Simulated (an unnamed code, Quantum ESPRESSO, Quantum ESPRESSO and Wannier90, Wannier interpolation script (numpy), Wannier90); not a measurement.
**AgPd: intrinsic spin Hall effect**

How well does AgPd turn a charge current into a spin current?

Method: PBE, plane waves, spinors with spin–orbit coupling; Wannier interpolation, in Quantum ESPRESSO and Wannier90.

This is a report of a sequence of runs, with most program output left out.

In doubt: a PseudoDojo file used here is known to give poor structures and forces, which bears on pressures, cells, forces and phonons.

### Step 1. The starting structure

Symmetry: R-3m, No. 166, trigonal system. Conventional cell: a = 2.824 Å, b = 2.824 Å, c = 13.903 Å, α = 90.00°, β = 90.00°, γ = 120.00°. Nearest to Ag lie 6 Ag at 2.82 Å and 6 Pd at 2.83 Å. Pd has 6 Pd at 2.82 Å and 6 Ag at 2.83 Å nearest. Farther neighbours are not listed.

Structure file:

```cif
data_structure
_symmetry_space_group_name_H-M 'P 1'
_symmetry_Int_Tables_number 1
_cell_length_a 4.9128
_cell_length_b 4.9128
_cell_length_c 4.9128
_cell_angle_alpha 33.405
_cell_angle_beta 33.405
_cell_angle_gamma 33.405
_cell_volume 32.00
loop_
_atom_site_label
_atom_site_type_symbol
_atom_site_fract_x
_atom_site_fract_y
_atom_site_fract_z
_atom_site_occupancy
Ag1 Ag 0.00000 0.00000 0.00000 1
Pd2 Pd 0.50000 0.50000 0.50000 1
```

The cell is taken from the Materials Project. The cell comes from a database of computed structures and need not be a phase that has been made.

### Step 2. The state with spin–orbit coupling

Without spin–orbit coupling the spin Hall conductivity of a non-magnetic crystal vanishes, so the run uses two-component states. It also sets the energy scale for the windows of the Wannier step.

scf.in reads:

```
&control
  calculation = 'scf', prefix = 'w', outdir = './tmp', pseudo_dir = './pseudo'
/
&system
  ibrav = 0, nat = 2, ntyp = 2
  ecutwfc = 70
  occupations = 'smearing', smearing = 'fd', degauss = 0.003675
  nbnd = 55
  noncolin = .true., lspinorb = .true.
/
&electrons
  conv_thr = 1e-09, mixing_beta = 0.4, mixing_mode = 'plain', electron_maxstep = 100
/
CELL_PARAMETERS angstrom
 1.41194282 0.81518556 4.63435533
 -1.41194282 0.81518556 4.63435533
 0.00000000 -1.63037113 4.63435533
ATOMIC_SPECIES
 Ag 1.0 Ag.upf
 Pd 1.0 Pd.upf
ATOMIC_POSITIONS crystal
 Ag 0.00000000 0.00000000 0.00000000
 Pd 0.50000000 0.50000000 0.50000000
K_POINTS automatic
 9 9 9 0 0 0
```

Started as:

```bash
$ OMP_NUM_THREADS=1 mpirun -n 4 pw.x -nk 4 -in scf.in > scf.out
```

Elapsed: 3.5 min, on 4 MPI ranks of Arm Neoverse V1, shared host.

This step gave:

```yaml
fermi_energy: 18.16 eV
```

The run, held to time reversal, converged; its Fermi energy lies at 18.16 eV on this program's zero.

### Step 3. Reference path

A path that lies mostly off the mesh serves as the test of the interpolation.

bands.in reads:

```
&control
  calculation = 'bands', prefix = 'w', outdir = './tmp', pseudo_dir = './pseudo', verbosity = 'low'
/
&system
  ibrav = 0, nat = 2, ntyp = 2
  ecutwfc = 70
  occupations = 'smearing', smearing = 'fd', degauss = 0.003675
  nbnd = 55
  noncolin = .true., lspinorb = .true.
/
&electrons
  conv_thr = 1e-09, mixing_beta = 0.4, mixing_mode = 'plain', electron_maxstep = 100, diago_full_acc = .true.
/
CELL_PARAMETERS angstrom
 1.41194282 0.81518556 4.63435533
 -1.41194282 0.81518556 4.63435533
 0.00000000 -1.63037113 4.63435533
ATOMIC_SPECIES
 Ag 1.0 Ag.upf
 Pd 1.0 Pd.upf
ATOMIC_POSITIONS crystal
 Ag 0.00000000 0.00000000 0.00000000
 Pd 0.50000000 0.50000000 0.50000000
K_POINTS crystal_b
6
 0.00000000 0.00000000 0.00000000 10
 0.50000000 0.50000000 0.50000000 10
 0.81270600 0.18729400 0.50000000 10
 0.50000000 -0.18729400 0.18729400 10
 0.50000000 0.00000000 -0.00000000 10
 0.00000000 0.00000000 0.00000000 10
```

Started as:

```bash
$ OMP_NUM_THREADS=1 mpirun -n 4 pw.x -nk 4 -in bands.in > bands.out
```

Elapsed: 73 s, on 4 MPI ranks; 4.8 min of CPU time.

### Step 4. States on the Wannier mesh

This interface needs every point of a uniform mesh, without symmetry, and many empty states for the outer window.

nscf.in reads:

```
&control
  calculation = 'nscf', prefix = 'w', outdir = './tmp', pseudo_dir = './pseudo', verbosity = 'low'
/
&system
  ibrav = 0, nat = 2, ntyp = 2
  ecutwfc = 70
  occupations = 'smearing', smearing = 'fd', degauss = 0.003675
  nbnd = 90
  noncolin = .true., lspinorb = .true.
  nosym = .true., noinv = .true.
/
&electrons
  conv_thr = 1e-09, mixing_beta = 0.4, mixing_mode = 'plain', electron_maxstep = 100, diago_full_acc = .true.
/
CELL_PARAMETERS angstrom
 1.41194282 0.81518556 4.63435533
 -1.41194282 0.81518556 4.63435533
 0.00000000 -1.63037113 4.63435533
ATOMIC_SPECIES
 Ag 1.0 Ag.upf
 Pd 1.0 Pd.upf
ATOMIC_POSITIONS crystal
 Ag 0.00000000 0.00000000 0.00000000
 Pd 0.50000000 0.50000000 0.50000000
K_POINTS crystal
216
 0.0000000000 0.0000000000 0.0000000000 0.00462963
 0.0000000000 0.0000000000 0.1666666667 0.00462963
 0.0000000000 0.0000000000 0.3333333333 0.00462963
 ... (the rest of the uniform mesh)
```

Started as:

```bash
$ OMP_NUM_THREADS=1 mpirun -n 4 pw.x -nk 4 -in nscf.in > nscf.out
```

Wall time 9.5 min (4 MPI ranks); 38 min of CPU time.

### Step 5. The interface to Wannier90

Overlaps between neighbouring points give spreads and the position operator; the spin matrices serve the spin current.

pw2wan.in reads:

```
&inputpp
  outdir = './tmp', prefix = 'w', seedname = 'w'
  write_mmn = .true., write_amn = .true., write_spn = .true., spn_formatted = .true.
/
```

Started as:

```bash
$ OMP_NUM_THREADS=1 mpirun -n 4 pw2wannier90.x -in pw2wan.in > pw2wannier90.out
```

The job ended after 1.8 min (4 MPI ranks).

### Step 6. Wannier90

The subspace is chosen for smoothness across the zone with the frozen states kept; with no localisation steps the functions are the projections of the trial orbitals on that subspace.

w.win reads:

```
num_wann = 36
num_bands = 74
exclude_bands = 1-16
dis_win_max = 59.86
dis_froz_max = 21.16
dis_num_iter = 100
dis_conv_tol = 1e-7
dis_mix_ratio = 0.8
num_iter = 0
conv_tol = 1e-6
conv_window = 4
num_print_cycles = 50
guiding_centres = true
spinors = true
spn_formatted = true
write_u_matrices = true
begin projections
f=0.000000,0.000000,0.000000:s;p;d
f=0.500000,0.500000,0.500000:s;p;d
end projections
begin unit_cell_cart
ang
 1.41194282 0.81518556 4.63435533
 -1.41194282 0.81518556 4.63435533
 0.00000000 -1.63037113 4.63435533
end unit_cell_cart
begin atoms_frac
Ag 0.00000000 0.00000000 0.00000000
Pd 0.50000000 0.50000000 0.50000000
end atoms_frac
mp_grid = 6 6 6
begin kpoints
 0.0000000000 0.0000000000 0.0000000000
 0.0000000000 0.0000000000 0.1666666667
 0.0000000000 0.0000000000 0.3333333333
 ... (the rest of the uniform mesh)
end kpoints
```

Started as:

```bash
$ OMP_NUM_THREADS=1 mpirun -n 4 wannier90.x w > wannier90.out
```

Wannier90's subspace iteration was stopped at its cap, which is common practice; the check of the interpolation is the first test of the model.

Numbers from this step:

```
gauge-invariant spread : 26.08 Å²
diagonal spread        : 1.36e-4 Å²
off-diagonal spread    : 19.70 Å²
total spread           : 45.79 Å²
```

### Step 7. Check of the interpolation

Before any sum the model is held against the path.

w.win reads:

```
(the same file with)
geninterp = true
```

Started as:

```bash
$ OMP_NUM_THREADS=1 postw90.x w > geninterp.out
```

Wannier model against the run's bands. Electronic bands along the path, in eV, zero at the Fermi level; # counts the bands kept:

| point | #17 | #18 | #19 | #20 | #21 | #22 | #23 | #24 |
| --- | --- | --- | --- | --- | --- | --- | --- | --- |
| Γ | -1.83 | -1.83 | -0.71 | -0.71 | -0.50 | -0.50 | 0.44 | 0.44 |
| halfway | -1.94 | -1.94 | -1.43 | -1.43 | -0.84 | -0.84 | -0.65 | -0.65 |
| T | -2.48 | -2.48 | -2.09 | -2.09 | -1.01 | -1.01 | -0.80 | -0.80 |
| halfway | -1.49 | -1.49 | -0.84 | -0.84 | -0.29 | -0.29 | -0.07 | -0.07 |
| H2 | -1.55 | -1.55 | -0.74 | -0.74 | 5.22 | 5.22 | 5.89 | 5.89 |
| halfway | -1.57 | -1.57 | -0.81 | -0.81 | 5.21 | 5.21 | 5.67 | 5.67 |
| H0 | -1.55 | -1.55 | -0.74 | -0.74 | 5.22 | 5.22 | 5.89 | 5.89 |
| halfway | -1.29 | -1.29 | -0.93 | -0.93 | 3.52 | 3.52 | 3.85 | 3.85 |
| L | -1.39 | -1.39 | 0.06 | 0.06 | 2.19 | 2.19 | 2.90 | 2.90 |
| halfway | -1.87 | -1.87 | -1.13 | -1.13 | -0.90 | -0.90 | 3.88 | 3.88 |
| Γ | -1.83 | -1.83 | -0.71 | -0.71 | -0.50 | -0.50 | 0.44 | 0.44 |

The same for DFT:

| point | #17 | #18 | #19 | #20 | #21 | #22 | #23 | #24 |
| --- | --- | --- | --- | --- | --- | --- | --- | --- |
| Γ | -1.83 | -1.83 | -0.71 | -0.71 | -0.50 | -0.50 | 0.44 | 0.44 |
| T | -2.48 | -2.48 | -2.09 | -2.09 | -1.01 | -1.01 | -0.80 | -0.80 |
| H2 | -1.55 | -1.55 | -0.74 | -0.74 | 4.73 | 4.73 | 5.34 | 5.34 |
| H0 | -1.55 | -1.55 | -0.74 | -0.74 | 4.73 | 4.73 | 5.34 | 5.34 |
| L | -1.39 | -1.39 | 0.06 | 0.06 | 2.19 | 2.19 | 2.90 | 2.90 |
| Γ | -1.83 | -1.83 | -0.71 | -0.71 | -0.50 | -0.50 | 0.44 | 0.44 |

This step gave:

| Item | Value |
| --- | --- |
| miss along the path near the Fermi energy, r.m.s. | 0.0094 eV |
| miss along the path near the Fermi energy, largest | 0.0682 eV |

### Step 8. Berry-phase sums

The spin Berry curvature peaks sharply where spin–orbit coupling splits states near the Fermi energy, so the sum is repeated on finer meshes, and a temperature smooths the occupation step.

A script takes Wannier90's subspace and gauge as they are, with no iterations of its own, and reads the exact spin matrices. Pairs of states closer than 0.02 eV are damped in the spin and orbital sums (the key broadening serves the optics alone). Meshes are rounded to multiples of the Wannier mesh, and the results are averaged over the point group, which imposes its zeros and equalities. The key l_leaves_out drops the listed p shells from the orbital operator. 

berry.in reads:

```
seed = w
model = wannier90
reduce_mesh = true
fermi_energy = 18.15589
temperature = 100
threads = 4
electrons = 21
meshes = 24 24 24  48 48 48  72 72 72
outer_window = 10.69 59.86
frozen_window = 10.69 21.16
l_leaves_out = 2 5  # p shells of the metals
broadening = 0.2
```

Started as:

```bash
$ python berry.py berry.in
```

The job ended after 64 s (4 threads; peak memory 0.74 GiB; 3.8 min of CPU time).

Counting electrons on the dense mesh moves the Fermi energy by -40 meV from the typed one; the mesh and smearing of the self-consistent run and the miss of the model all enter. All sums of the script use the moved value.

The model follows the run's bands within 1.5 eV of the Fermi energy to 9.4 meV r.m.s. and 68 meV at worst, inside the 50 and 400 meV that were set as limits.

On the meshes from coarse to fine the spin Hall component z:xy at 100 K reads 900, 1006 and 931 (hbar/e) S/cm. The last step changes it by about 8 %.

T = 100 K, mesh [72, 72, 72]. Spin Hall conductivity against shift of the Fermi energy, zero at the neutral filling; values in (hbar/e) S/cm:

| shift of the Fermi energy (eV) | z:xy | x:yz | y:zx |
| --- | --- | --- | --- |
| -1.50 | -73.5 | 143 | 230 |
| -1.40 | -55.7 | 260 | 209 |
| -1.30 | -58.6 | 414 | 328 |
| -1.20 | -185 | 454 | 391 |
| -1.10 | -102 | 631 | 554 |
| -1.00 | 310 | 722 | 655 |
| -0.90 | 559 | 895 | 799 |
| -0.80 | 807 | 1024 | 916 |
| -0.65 | 1130 | 753 | 753 |
| -0.55 | 1058 | 566 | 576 |
| -0.45 | 957 | 479 | 483 |
| -0.35 | 968 | 448 | 436 |
| -0.25 | 1005 | 424 | 407 |
| -0.15 | 1004 | 404 | 387 |
| -0.05 | 973 | 390 | 373 |
| 0.00 | 931 | 382 | 364 |
| 0.05 | 866 | 364 | 348 |
| 0.15 | 637 | 426 | 411 |
| 0.25 | 471 | 403 | 395 |
| 0.35 | 372 | 285 | 278 |
| 0.45 | 295 | 258 | 258 |
| 0.55 | 244 | 230 | 230 |
| 0.65 | 209 | 199 | 200 |
| 0.80 | 170 | 172 | 173 |
| 0.90 | 152 | 156 | 157 |
| 1.00 | 136 | 145 | 146 |
| 1.10 | 123 | 133 | 134 |
| 1.20 | 112 | 125 | 126 |
| 1.30 | 103 | 116 | 117 |
| 1.40 | 95.1 | 110 | 111 |
| 1.50 | 87.8 | 105 | 106 |

Lorentzian half width 0.2 eV; sound only where both levels lie in the frozen window. The interband conductivity by photon energy:

| photon energy (eV) | Re xx = Re yy (S/cm) | Re zz (S/cm) |
| --- | --- | --- |
| 0.000 | 1356 | 2399 |
| 0.200 | 1651 | 2830 |
| 0.400 | 1997 | 2819 |
| 0.600 | 2269 | 3127 |
| 0.800 | 2608 | 3813 |
| 1.000 | 2883 | 4200 |
| 1.200 | 3052 | 4310 |
| 1.400 | 3175 | 4369 |
| 1.600 | 3319 | 4394 |
| 1.800 | 3496 | 4331 |
| 2.000 | 3709 | 4217 |
| 2.200 | 3927 | 4038 |
| 2.400 | 4055 | 3857 |
| 2.600 | 4043 | 3704 |
| 2.800 | 3950 | 3552 |
| 3.000 | 3816 | 3448 |
| 3.200 | 3674 | 3389 |
| 3.400 | 3552 | 3312 |
| 3.600 | 3438 | 3257 |
| 3.800 | 3335 | 3186 |
| 4.000 | 3231 | 3138 |
| 4.200 | 3142 | 3089 |
| 4.400 | 3052 | 3009 |
| 4.600 | 2982 | 2901 |
| 4.800 | 2900 | 2791 |
| 5.000 | 2820 | 2686 |
| 5.200 | 2721 | 2600 |
| 5.400 | 2612 | 2503 |
| 5.600 | 2496 | 2408 |
| 5.800 | 2378 | 2296 |
| 6.000 | 2273 | 2191 |

### Step 9. Spin Hall conductivity by postw90

postw90 gives one component by its own formula, as a check of size and sign.

w.win reads:

```
(the same file with)
berry = true
berry_task = shc
shc_method = qiao
berry_kmesh = 18 18 18
shc_alpha = 1
shc_beta = 2
shc_gamma = 3
kubo_adpt_smr = false
kubo_smr_fixed_en_width = 0.05
fermi_energy_min = 17.1559
fermi_energy_max = 19.1559
fermi_energy_step = 0.1
```

Started as:

```bash
$ OMP_NUM_THREADS=1 mpirun -n 4 postw90.x w > shc.out
```

T = 0 K, mesh [18, 18, 18]. Table of spin Hall conductivity, z:xy by shift of the Fermi energy, zero at the Fermi energy typed for the model:

| shift of the Fermi energy (eV) | spin Hall conductivity, z:xy ((hbar/e) S/cm) |
| --- | --- |
| -1.000 | 511 |
| -0.900 | 870 |
| -0.800 | 875 |
| -0.700 | 761 |
| -0.600 | 1022 |
| -0.500 | 722 |
| -0.400 | 668 |
| -0.300 | 1266 |
| -0.200 | 2408 |
| -0.100 | 1096 |
| 0.000 | 1455 |
| 0.100 | 936 |
| 0.200 | 452 |
| 0.300 | 324 |
| 0.400 | 302 |
| 0.500 | 232 |
| 0.600 | 182 |
| 0.700 | 150 |
| 0.800 | 136 |
| 0.900 | 117 |
| 1.000 | 101 |

The scan is centred on the Fermi energy typed for the model. At zero temperature and on this coarse mesh it is a rough check: at zero shift it gives 1455, and the dense sum at 100 K gave 931 for this component, at a Fermi energy moved by -40 meV. The two also damp close pairs of states differently (0.05 and 0.02 eV), which matters where spin–orbit splittings are that small.

### Step 10. A check by hand

The volume an atom is 16.00 Å³, and its cube root, d = 2.52 Å, serves as a length scale. One conductance quantum over that length gives (e²/h)/d = 3.874×10⁻⁵ S / 2.52×10⁻⁸ cm = 1537 S/cm. The computed 931 (ħ/e) × S/cm is 0.61 of that. For a sample with a resistivity of 50 μΩ cm (σ = 2×10⁴ S/cm, a value assumed for the example) the spin Hall angle, θ = (2e/ħ) σ_s/σ, would be 2 × 931/20000 = 9.3 %; authors who leave out the factor 2 quote half of that.

### Step 11. What came out

```json
{
 "spin Hall conductivity z:xy (spin:current,field) at 100 K": "931 (hbar/e) S/cm",
 "Wannier functions": "36, miss along the path 9.4 meV r.m.s. near the Fermi energy"
}
```

In words: The spin Hall conductivity z:xy is 931 (hbar/e) S/cm, a sizeable value. Within ±1.0 eV this spin Hall component is largest in size, about 1136, with the Fermi energy shifted by -0.60 eV; away from zero shift the mesh wasn't checked. Along the transition series the intrinsic spin Hall conductivity tends to be negative up to about seven s and d electrons an atom and positive beyond, following the sign of L·S. This crystal has 10, and its sign follows the trend. Only the intrinsic part is computed; wherever there are carriers, scattering adds side-jump and skew parts of either sign. The cell comes from a database of computed structures and need not be a phase that has been made.

[Logs and program files are shortened in this print: banners, set-up blocks, solver, clock and traceback lines can be left out without a mark of their own.]

[Logs are printed without paths, hosts, clocks, repeated set-up lines and the standing remarks that a program may print on its own settings, such as how far it seeks lower states.]

[Hosts, paths, dates, database ids (printed as entryN), source tags and the programs' standing remarks are cut or masked in the printed files.]

[Where a cell is said to come from a database of computed structures, the database is the Materials Project.]

[Lattice constants of own cells that a recipe calls measured were typed without a cited source.]

[This study's Quantum ESPRESSO runs used version 7.5.]
